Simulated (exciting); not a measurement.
# Electron–core-hole interaction in the N K spectrum of Li2ZrN2, part 2 of 3

Wanted: the near-edge spectrum and the bound core excitons at the N K edge of Li2ZrN2.

exciting sodium; X-ray absorption, core-level Bethe-Salpeter equation, exchange and statically screened direct term, Tamm-Dancoff, all-electron LAPW+lo LDA.

So far. Step 3 (A richer basis for the empty states): Against the first ground state the total energy moves by -9 meV an atom and the gap by 0.00 eV.

## Step 4: Screening, kernels and BSE for N atom 2

The absorber has 3 Li at 2.08 Å, 1 Li at 2.14 Å and 3 Zr at 2.25 Å (7-fold, site symmetry 3m).

Input file input.xml:

```
<input>
  <title>Li2ZrN2</title>
  <structure speciespath="." autormt="false" epslat="1.0e-5">
    <crystal>
      <basevect>6.1951013807 0.0000000000 0.0000000000</basevect>
      <basevect>-3.0975506904 5.3651151748 0.0000000000</basevect>
      <basevect>0.0000000000 0.0000000000 10.2684147712</basevect>
    </crystal>
    <species speciesfile="Zr.xml" rmt="2.240">
      <atom coord="0.0000000000 0.0000000000 0.0000000000"/>
    </species>
    <species speciesfile="N.xml" rmt="1.880">
      <atom coord="0.3333333333 0.6666666667 0.2231047700"/>
      <atom coord="0.6666666667 0.3333333333 0.7768952300"/>
    </species>
    <species speciesfile="Li.xml" rmt="1.940">
      <atom coord="0.3333333333 0.6666666667 0.6164267200"/>
      <atom coord="0.6666666667 0.3333333333 0.3835732800"/>
    </species>
  </structure>
  <groundstate do="skip" xctype="LDA_PW" ngridk="5 5 3" rgkmax="7" gmaxvr="14" nempty="8" swidth="0.001" maxscl="100" epsengy="1e-5"/>
  <xs xstype="BSE" ngridk="5 5 2" ngridq="5 5 2" vkloff="0.097 0.273 0.493" rgkmax="7" nempty="29" gqmax="3" lmaxapwwf="5" lmaxemat="2" broad="0.01654" tevout="true">
    <energywindow intv="13.273 14.890" points="439"/>
    <screening screentype="full" nempty="47"/>
    <BSE xas="true" xasspecies="2" xasatom="1" xasedge="K" bsetype="singlet" nstlxas="1 25"/>
    <qpointset>
      <qpoint>0 0 0</qpoint>
    </qpointset>
    <plan>
      <doonly task="xsgeneigvec"/>
      <doonly task="writepmatxs"/>
      <doonly task="scrgeneigvec"/>
      <doonly task="scrwritepmat"/>
      <doonly task="screen"/>
      <doonly task="scrcoulint"/>
      <doonly task="exccoulint"/>
    </plan>
  </xs>
</input>
```

Input file input.xml for the last start (plan only):

```
  <plan>
    <doonly task="bse"/>
  </plan>
```

Run with:

```bash
$ OMP_NUM_THREADS=1 mpirun -n 2 exciting
$ OMP_NUM_THREADS=2 exciting
```

Numbers of over 12 decimals in the logs are rounded to 6 here.

Output:

```text
| EXCITING SODIUM started for task xsgeneigvec ( 301)                          =
One-shot GS runs for BSE calculations
One-shot GS runs for k+qmt/2 grids
Info(xsgeneigvec): Generating eigenvectors for Q-point      1
Info(xsgeneigvec): Generation of eigenvectors finished
| EXCITING SODIUM started for task writepmatxs ( 320)                          =
Info(writepmatxs): Momentum matrix elements finished
| EXCITING SODIUM started for task scrgeneigvec ( 401)                         =
One-shot GS runs for BSE calculations
One-shot GS runs for k+qmt/2 grids
Info(xsgeneigvec): Generating eigenvectors for Q-point      1
Using screening GS parameters.
Info(xsgeneigvec): Generation of eigenvectors finished
| EXCITING SODIUM started for task scrwritepmat ( 420)                         =
Info(writepmatxs): Momentum matrix elements finished
Info(scrwritepmat): Momentum matrix elements for screening finished
| EXCITING SODIUM started for task screen ( 430)                               =
Info(screenlauncher): Calculating screening for unshifted q-grid.
Info(screenlauncher): Number of q points:      10
Info(screenlauncher): lowest (partially)  unoccupied state:     15
Info(screenlauncher): highest (partially) occupied state  :     14
Info(screenlauncher): number of occupied states considered:   14
Info(screenlauncher): number of unoccupied states considered:   48
Info(screenlauncher): Starting loop over q-points
Info(screenlauncher): Screening for unshifted q-grid finished
Info(screenlauncher): Screening finished
| EXCITING SODIUM started for task scrcoulint ( 440)                           =
Info(scrcoulintlauncher): Setting up screened Coulomb interaction matrix W.
Info(scrcoulintlauncher): Using momentum transfer vectors from list :   1 to  1
Info(scrcoulintlauncher): Calculating screened Coulomb interaction matrix W
Info(scrcoulintlauncher): Momentum transfer list index: iqmt=  1
Info(scrcoulintlauncher): Momentum transfer: vqmtl=   0.000   0.000   0.000
Info(scrcoulintlauncher): Calculating RR block of W
Info(scrcoulint): Inspecting occupations...
Info(setranges_modxs): Number of non-reduced k-points:       50
Info(setranges_modxs): Number of states considered:       44
Info(setranges_modxs): Number of (partially) occupied states:        2
Info(setranges_modxs): Highest (partially) occupied states:       14
Info(setranges_modxs): Number of (partially) unoccupied states:       30
Info(setranges_modxs): Lowest (partially) unoccupied states:       15
Info(scrcoulint): Selecting transitions...
Info(select_transitions): Inspecting transitions in the  band interval:
  lowest occupied state:   1
  highest occupied state:   2
  lowest unoccupied state:  15
  highest unoccupied state:  39
  Opening gap with a scissor of:      0.000/H      0.000/eV
Info(select_transitions): Number of participating transitions:    2500
Info(scrcoulint): Size of file SCCLI will be about     0.047497 GB
Info(scrcoulint): Using q-grid
Info(scrcoulint): Number of reduced q-points:     10
Info(scrcoulint): Number of non-reduced q-points:     50
Info(scrcoulint): Calculating W(G1,G2,qr) fourier coefficients
Info(scrcoulint): Calculating W matrix elements
Info(scrcoulintlauncher): Screened coulomb interaction finished for iqmt=   1
| EXCITING SODIUM started for task exccoulint ( 441)                           =
Info(exccoulintlauncher): Setting up exchange interaction matrix V.
Info(exccoulintlauncher): Using momentum transfer vectors from list :   1 to  1
Info(exccoulintlauncher):Calculating exchange interaction matrix V
Info(exccoulintlauncher): Momentum transfer list index: iqmt=  1
Info(exccoulintlauncher): Momentum transfer: vqmtl=   0.000   0.000   0.000
Info(exccoulintlauncher): Calculating RR block of V
Info(exccoulint): Inspecting occupations...
Info(setranges_modxs): Number of non-reduced k-points:       50
Info(setranges_modxs): Number of states considered:       44
Info(setranges_modxs): Number of (partially) occupied states:        2
Info(setranges_modxs): Highest (partially) occupied states:       14
Info(setranges_modxs): Number of (partially) unoccupied states:       30
Info(setranges_modxs): Lowest (partially) unoccupied states:       15
Info(exccoulint): Selecting transitions...
Info(select_transitions): Inspecting transitions in the  band interval:
  lowest occupied state:   1
  highest occupied state:   2
  lowest unoccupied state:  15
  highest unoccupied state:  39
  Opening gap with a scissor of:      0.000/H      0.000/eV
Info(select_transitions): Number of participating transitions:    2500
Info(exccoulint): Size of file EXCLI will be about     0.047497 GB
Info(exccoulint): Generating plane wave matrix elements for momentum transfer iqmt=   1
  Timing (in seconds)	   :     326.461
Info(exccoulint): Generating V matrix elements
Info(exccoulint): Zeroing Coulomb potential at G+qmt index:  1
Info(exccoulintlauncher): Exchange interaction finished for iqmt=   1
| EXCITING SODIUM started for task bse ( 445)                                  =
Info(bselauncher): Init time:    0.888718
Info(bselauncher): Setting up and diagonalizing BSE Hamiltonian.
Info(bselauncher): Using momentum transfer vectors from list :   1 to  1
Info(bselauncher): Distributing qmt-points over   1 processes.
Info(bselauncher): BSE type: singlet
Info(bselauncher): Momentum transfer list index: iqmt=  1
Info(bselauncher): Momentum transfer: vqmtl=   0.000   0.000   0.000
Info(bse): Inspecting occupations...
Info(setranges_modxs): Number of non-reduced k-points:       50
Info(setranges_modxs): Number of states considered:       44
Info(setranges_modxs): Number of (partially) occupied states:        2
Info(setranges_modxs): Highest (partially) occupied states:       14
Info(setranges_modxs): Number of (partially) unoccupied states:       30
Info(setranges_modxs): Lowest (partially) unoccupied states:       15
Info(select_transitions): Inspecting transitions in the  band interval:
  lowest occupied state:   1
  highest occupied state:   2
  lowest unoccupied state:  15
  highest unoccupied state:  39
  Opening gap with a scissor of:      0.000/H      0.000/eV
Info(select_transitions): Number of participating transitions:    2500
Info(bse): Selecting transitions...
Info(bse):bsegap (eV):   373.158776
Info(bse): Assembling BSE matrix
  RR/RA blocks of global BSE-Hamiltonian:
  Size of the Hamiltonian:    2500
  Number of k-points:      50
  Distributing matrix to   1 processes
  Local matrix shape   2500 x  2500
Info(bse): max local RAM needed for BSE matrices ~     0.093132 GB
Info(setup_bse_block): Setting up RR part of hamiltonian
Info(setup_bse_block): Singlet spin state
Info(bse): Diagonalizing RR Hamiltonian (TDA)
Info(bse): Invoking Lapack routine ZHEEVR
      2500 eigen solutions found in the interval:
         i1=       1 i2=    2500
Info(bse): Writing excition energies and oscillator strengths to text file.
Info(makespectrum_dist): Making spectrum using formula for coupling with time reversed AR basis.
Info(makespectrum_dist): Using formalism for vanishing momentum transfer.
Info(writederived): Writing quantities derived from the macroscopic dielectric function.
Info(bselauncher): Spectrum finished for iqmt=  1
Info(bselauncher): All done for BSE type singlet
```

The job ended after 12 min (2 MPI ranks of Arm Neoverse V1, shared host).

Wall time by task: xsgeneigvec 7.4 s, writepmatxs 7.7 s, scrgeneigvec 6.7 s, scrwritepmat 4 s, screen 1.9 min, scrcoulint 4.2 min, exccoulint 5.5 min, bse 17 s.

The N K spectrum of N atom 2 (energy from the Kohn–Sham onset, core level to the lowest empty state found on the meshes used, 373.16 eV; the shifted mesh sets it, since it comes nearer the band minimum than the ground-state mesh; Im ε scaled to the maximum of the singlet run; cut below the end of the band set):

```csv
E (eV),isotropic,ε ⊥ c,ε ∥ c
-5.0,0.02,0.02,0.03
-4.5,0.03,0.03,0.03
-4.0,0.03,0.03,0.04
-3.5,0.04,0.04,0.05
-3.0,0.05,0.05,0.07
-2.5,0.07,0.06,0.09
-2.0,0.11,0.09,0.15
-1.5,0.18,0.14,0.27
-1.0,0.38,0.25,0.64
-0.5,0.81,0.56,1.30
0.0,0.97,0.97,0.95
0.5,0.96,1.05,0.78
1.0,0.86,0.93,0.71
1.5,0.85,0.94,0.69
2.0,0.72,0.80,0.56
2.5,0.62,0.68,0.50
3.0,0.64,0.70,0.52
3.5,0.76,0.86,0.55
4.0,0.84,0.87,0.77
4.5,0.91,0.79,1.14
5.0,0.80,0.67,1.06
5.5,0.77,0.63,1.06
6.0,0.74,0.60,1.03
6.5,0.73,0.63,0.93
7.0,0.83,0.75,0.99
7.5,0.94,0.88,1.04
8.0,0.91,0.96,0.81
8.5,0.80,0.99,0.43
9.0,0.70,0.90,0.30
9.5,0.55,0.69,0.28
10.0,0.49,0.61,0.26
10.5,0.52,0.61,0.33
11.0,0.49,0.52,0.42
11.5,0.33,0.34,0.29
12.0,0.24,0.25,0.23
12.5,0.22,0.20,0.28
13.0,0.29,0.18,0.50
13.5,0.37,0.24,0.63
14.0,0.34,0.27,0.48
14.5,0.34,0.28,0.46
15.0,0.32,0.25,0.45
15.5,0.27,0.20,0.41
16.0,0.20,0.14,0.31
16.5,0.15,0.11,0.23
17.0,0.13,0.10,0.18
17.5,0.14,0.13,0.16
18.0,0.15,0.15,0.16
18.5,0.17,0.17,0.17
19.0,0.21,0.21,0.21
19.5,0.22,0.23,0.20
20.0,0.20,0.21,0.16
20.5,0.19,0.22,0.15
21.0,0.18,0.20,0.13
21.5,0.21,0.24,0.15
22.0,0.27,0.29,0.23
```

Maxima (height): 0.2 eV (1.00), 4.4 eV (0.94), 7.6 eV (0.94), 10.7 eV (0.52), 13.4 eV (0.37) and 19.4 eV (0.22).

The Hamiltonian has 2500 rows. The lowest groups of eigenvalues and the brightest ones, on the scale above. Core spinors bring spin-forbidden partners, so dark means forbidden by spin or by symmetry, and the shifted mesh splits states that symmetry would keep together:

```csv
energy (eV),states within 10 meV,relative strength
-0.589,1,dark
-0.561,1,1.00
-0.438,2,0.41
-0.336,2,0.33
-0.274,2,0.0090
-0.205,2,0.11
4.268,2,0.40
4.298,2,0.37
4.367,1,0.71
13.276,2,0.36
```

## Step 5: Independent particles

input.xml: that of step 4 with these lines changed.

```diff
@@ -24,3 +24,3 @@
     <screening screentype="full" nempty="47"/>
-    <BSE xas="true" xasspecies="2" xasatom="1" xasedge="K" bsetype="singlet" nstlxas="1 25"/>
+    <BSE xas="true" xasspecies="2" xasatom="1" xasedge="K" bsetype="IP" nstlxas="1 25"/>
     <qpointset>
@@ -29,9 +29,3 @@
     <plan>
-      <doonly task="xsgeneigvec"/>
-      <doonly task="writepmatxs"/>
-      <doonly task="scrgeneigvec"/>
-      <doonly task="scrwritepmat"/>
-      <doonly task="screen"/>
-      <doonly task="scrcoulint"/>
-      <doonly task="exccoulint"/>
+      <doonly task="bse"/>
     </plan>
```

Run with:

```bash
$ OMP_NUM_THREADS=2 exciting
```

Output:

```text
| EXCITING SODIUM started for task bse ( 445)                                  =
Info(bselauncher): Init time:    0.885044
Info(bselauncher): Setting up and diagonalizing BSE Hamiltonian.
Info(bselauncher): Using momentum transfer vectors from list :   1 to  1
Info(bselauncher): Distributing qmt-points over   1 processes.
Info(bselauncher): BSE type: IP
Info(bselauncher): Momentum transfer list index: iqmt=  1
Info(bselauncher): Momentum transfer: vqmtl=   0.000   0.000   0.000
Info(bse): Inspecting occupations...
Info(setranges_modxs): Number of non-reduced k-points:       50
[...]
highest unoccupied state:  39
  Opening gap with a scissor of:      0.000/H      0.000/eV
Info(select_transitions): Number of participating transitions:    2500
Info(bse): Selecting transitions...
Info(bse):bsegap (eV):   373.158776
Info(bse): IP requested, nothing much to do
Info(bse): Writing excition energies and oscillator strengths to text file.
Info(makespectrum_dist): Making spectrum using formula for coupling with time reversed AR basis.
Info(makespectrum_dist): Using formalism for vanishing momentum transfer.
Info(writederived): Writing quantities derived from the macroscopic dielectric function.
Info(bselauncher): Spectrum finished for iqmt=  1
Info(bselauncher): All done for BSE type IP
```

It took 1.5 s on 2 threads.

Maxima (height): 2.6 eV (0.58), 6.2 eV (0.68), 8.8 eV (1.03), 9.8 eV (0.99) and 11.6 eV (0.86); 2 lower ones aren't listed. Against the singlet run the r.m.s. difference is 50 %. The highest maximum lies at 8.8 eV (1.03), against 0.2 eV (1.00).

## Step 6: Exchange alone

input.xml: that of step 5 with these lines changed.

```diff
@@ -24,3 +24,3 @@
     <screening screentype="full" nempty="47"/>
-    <BSE xas="true" xasspecies="2" xasatom="1" xasedge="K" bsetype="IP" nstlxas="1 25"/>
+    <BSE xas="true" xasspecies="2" xasatom="1" xasedge="K" bsetype="RPA" nstlxas="1 25"/>
     <qpointset>
```

Run with:

```bash
$ OMP_NUM_THREADS=2 exciting
```

Output:

```text
| EXCITING SODIUM started for task bse ( 445)                                  =
Info(bselauncher): Init time:    0.885198
Info(bselauncher): Setting up and diagonalizing BSE Hamiltonian.
Info(bselauncher): Using momentum transfer vectors from list :   1 to  1
Info(bselauncher): Distributing qmt-points over   1 processes.
Info(bselauncher): BSE type: RPA
Info(bselauncher): Momentum transfer list index: iqmt=  1
Info(bselauncher): Momentum transfer: vqmtl=   0.000   0.000   0.000
Info(bse): Inspecting occupations...
Info(setranges_modxs): Number of non-reduced k-points:       50
[...]
Info(setup_bse_block): Setting up RR part of hamiltonian
Info(setup_bse_block): Using RPA approximation
Info(bse): Diagonalizing RR Hamiltonian (TDA)
Info(bse): Invoking Lapack routine ZHEEVR
      2500 eigen solutions found in the interval:
         i1=       1 i2=    2500
Info(bse): Writing excition energies and oscillator strengths to text file.
Info(makespectrum_dist): Making spectrum using formula for coupling with time reversed AR basis.
Info(makespectrum_dist): Using formalism for vanishing momentum transfer.
Info(writederived): Writing quantities derived from the macroscopic dielectric function.
Info(bselauncher): Spectrum finished for iqmt=  1
Info(bselauncher): All done for BSE type RPA
```

The job ended after 18 s (2 threads).

Maxima (height): 2.6 eV (0.55), 6.2 eV (0.65), 8.8 eV (1.02), 9.8 eV (0.99) and 11.6 eV (0.89); 2 lower ones aren't listed. The spectrum differs from the independent-particle run by 4 % r.m.s.

## Step 7: A changed run

In this try the input is made faulty on purpose, to show what that does.

input.xml: that of step 6 with these lines changed.

```diff
@@ -21,6 +21,6 @@
   <groundstate do="skip" xctype="LDA_PW" ngridk="5 5 3" rgkmax="7" gmaxvr="14" nempty="8" swidth="0.001" maxscl="100" epsengy="1e-5"/>
-  <xs xstype="BSE" ngridk="5 5 2" ngridq="5 5 2" vkloff="0.097 0.273 0.493" rgkmax="7" nempty="29" gqmax="3" lmaxapwwf="5" lmaxemat="2" broad="0.01654" tevout="true">
+  <xs xstype="BSE" ngridk="5 5 2" ngridq="5 5 2" vkloff="0.097 0.273 0.493" rgkmax="7" nempty="29" gqmax="0.6" lmaxapwwf="5" lmaxemat="2" broad="0.01654" tevout="true">
     <energywindow intv="13.273 14.890" points="439"/>
     <screening screentype="full" nempty="47"/>
-    <BSE xas="true" xasspecies="2" xasatom="1" xasedge="K" bsetype="RPA" nstlxas="1 25"/>
+    <BSE xas="true" xasspecies="2" xasatom="1" xasedge="K" bsetype="singlet" nstlxas="1 25"/>
     <qpointset>
@@ -29,3 +29,6 @@
     <plan>
-      <doonly task="bse"/>
+      <doonly task="xsgeneigvec"/>
+      <doonly task="screen"/>
+      <doonly task="scrcoulint"/>
+      <doonly task="exccoulint"/>
     </plan>
```

Run with:

```bash
$ OMP_NUM_THREADS=1 mpirun -n 2 exciting
```

Output:

```text
| EXCITING SODIUM started for task xsgeneigvec ( 301)                          =
One-shot GS runs for BSE calculations
One-shot GS runs for k+qmt/2 grids
Info(xsgeneigvec): Generating eigenvectors for Q-point      1
Info(xsgeneigvec): Generation of eigenvectors finished
| EXCITING SODIUM started for task screen ( 430)                               =
Info(screenlauncher): Calculating screening for unshifted q-grid.
Info(screenlauncher): Number of q points:      10
Info(screenlauncher): lowest (partially)  unoccupied state:     15
Info(screenlauncher): highest (partially) occupied state  :     14
Info(screenlauncher): number of occupied states considered:   14
Info(screenlauncher): number of unoccupied states considered:   48
Info(screenlauncher): Starting loop over q-points
malloc(): unsorted double linked list corrupted
Program received signal SIGABRT: Process abort signal.
malloc(): unsorted double linked list corrupted
Program received signal SIGABRT: Process abort signal.
signal 6 (Aborted).
```

It took 26 s on 2 MPI ranks.

The run ended with an error.

What this input changed: cutoff of the kernels (bohr⁻¹) from 3 to 0.6.

(Continued in part 3 of 3.)

[Banner, clock and machine lines of the logs are left out without a mark of their own.]

[Logs are printed without paths, hosts, clocks, repeated set-up lines and the standing remarks that a program may print on its own settings, such as how far it seeks lower states.]

[Hosts, paths, dates, database ids (printed as entryN), source tags and the programs' standing remarks are cut or masked in the printed files.]
